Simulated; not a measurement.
## PW (Pnma): heat capacity C_V against temperature, fitted and tested on a withheld row

System: PW (Pnma), 4 P and 4 W in the cell. Cell as run: a = 5.690, b = 3.226, c = 6.223 Å, angles 90.0, 90.0, 90.0°, 8 atoms. From the study “PW (Pnma): phonons and vibrational spectra”.

Method: DFT PBEsol, scalar-relativistic, plane waves, PAW; PAW set soft_1. Settings shared by all rows: cutoff 420 eV, 6×12×6 k-mesh, 2×4×2 q-mesh, Methfessel-Paxton occupations, smearing width 0.2 eV, PAW set soft 1. The program's warnings: phonon interpolation lacks quadrupole term. Spin-orbit coupling is left out, which can matter for the heavy elements here. These are harmonic frequencies at zero temperature: anharmonic shifts, linewidths and thermal expansion are left out.

Harmonic thermodynamic functions per atom, from the density of states. Interpolated from a 2×4×2 q mesh.

The table, with one value held back:

```
temperature (K)  heat capacity C_V (J/mol-atom/K)
              0                              0.00
             50                              4.29
            100                             11.05
            200                             18.76
            300                             21.75
            400                             23.04
            500                             23.69
            600                             24.06
            700                             24.29
            800                             24.44
            900                             24.54
           1000                                 ?
```

**Question.** What heat capacity C_V should the row at temperature = 1000 K hold? Fit a suitable law to the other rows.

**Law.** At high temperature the harmonic heat capacity approaches 3R as C_V = 3R (1 − Θ²/20T² + b/T⁴), a parabola in 1/T², with Θ the second-moment Debye temperature. Only rows above 0.85 × 3R are used. In symbols, C_V = c0 + c1 w + c2 w², w = 10⁴/T², with heat capacity C_V in J/mol-atom/K.

**Fit.** Least squares on 7 rows gives c0 = 24.9387, c1 = -32.5763 and c2 = 34.9096.

```
temperature (K)         w  computed     fit  computed − fit
            300   0.11111     21.75  21.750           0.000
            400    0.0625     23.04  23.039           0.001
            500      0.04     23.69  23.692          -0.002
            600  0.027778     24.06  24.061          -0.001
            700  0.020408     24.29  24.288           0.002
            800  0.015625     24.44  24.438           0.002
            900  0.012346     24.54  24.542          -0.002
```

The intercept, 24.94, stands against 3R = 24.94 J/(mol K). From the linear term, Θ = √(−20 × 10⁴ c1 / c0) = 511 K.

**Prediction.** At temperature = 1000 K, w = 0.01, so the law predicts 24.616 J/mol-atom/K. The computed value is 24.62 J/mol-atom/K, within one unit of its last digit of the prediction. The row lies beyond the fitted rows, so this is an extrapolation. The miss is of the size of the rounding of the printed values.

Measured cost: 17 s on 1 × NVIDIA GB200 with 16 threads of Arm Neoverse V2, shared host (DFPT phonons, PBEsol, PW, 8 atoms, k-mesh 6×12×6, cutoff 420 eV, q-mesh 2×4×2).

[Logs are printed without paths, hosts, clocks, repeated set-up lines and the standing remarks that a program may print on its own settings, such as how far it seeks lower states.]

[Hosts, paths, dates, database ids (printed as entryN), source tags and the programs' standing remarks are cut or masked in the printed files.]
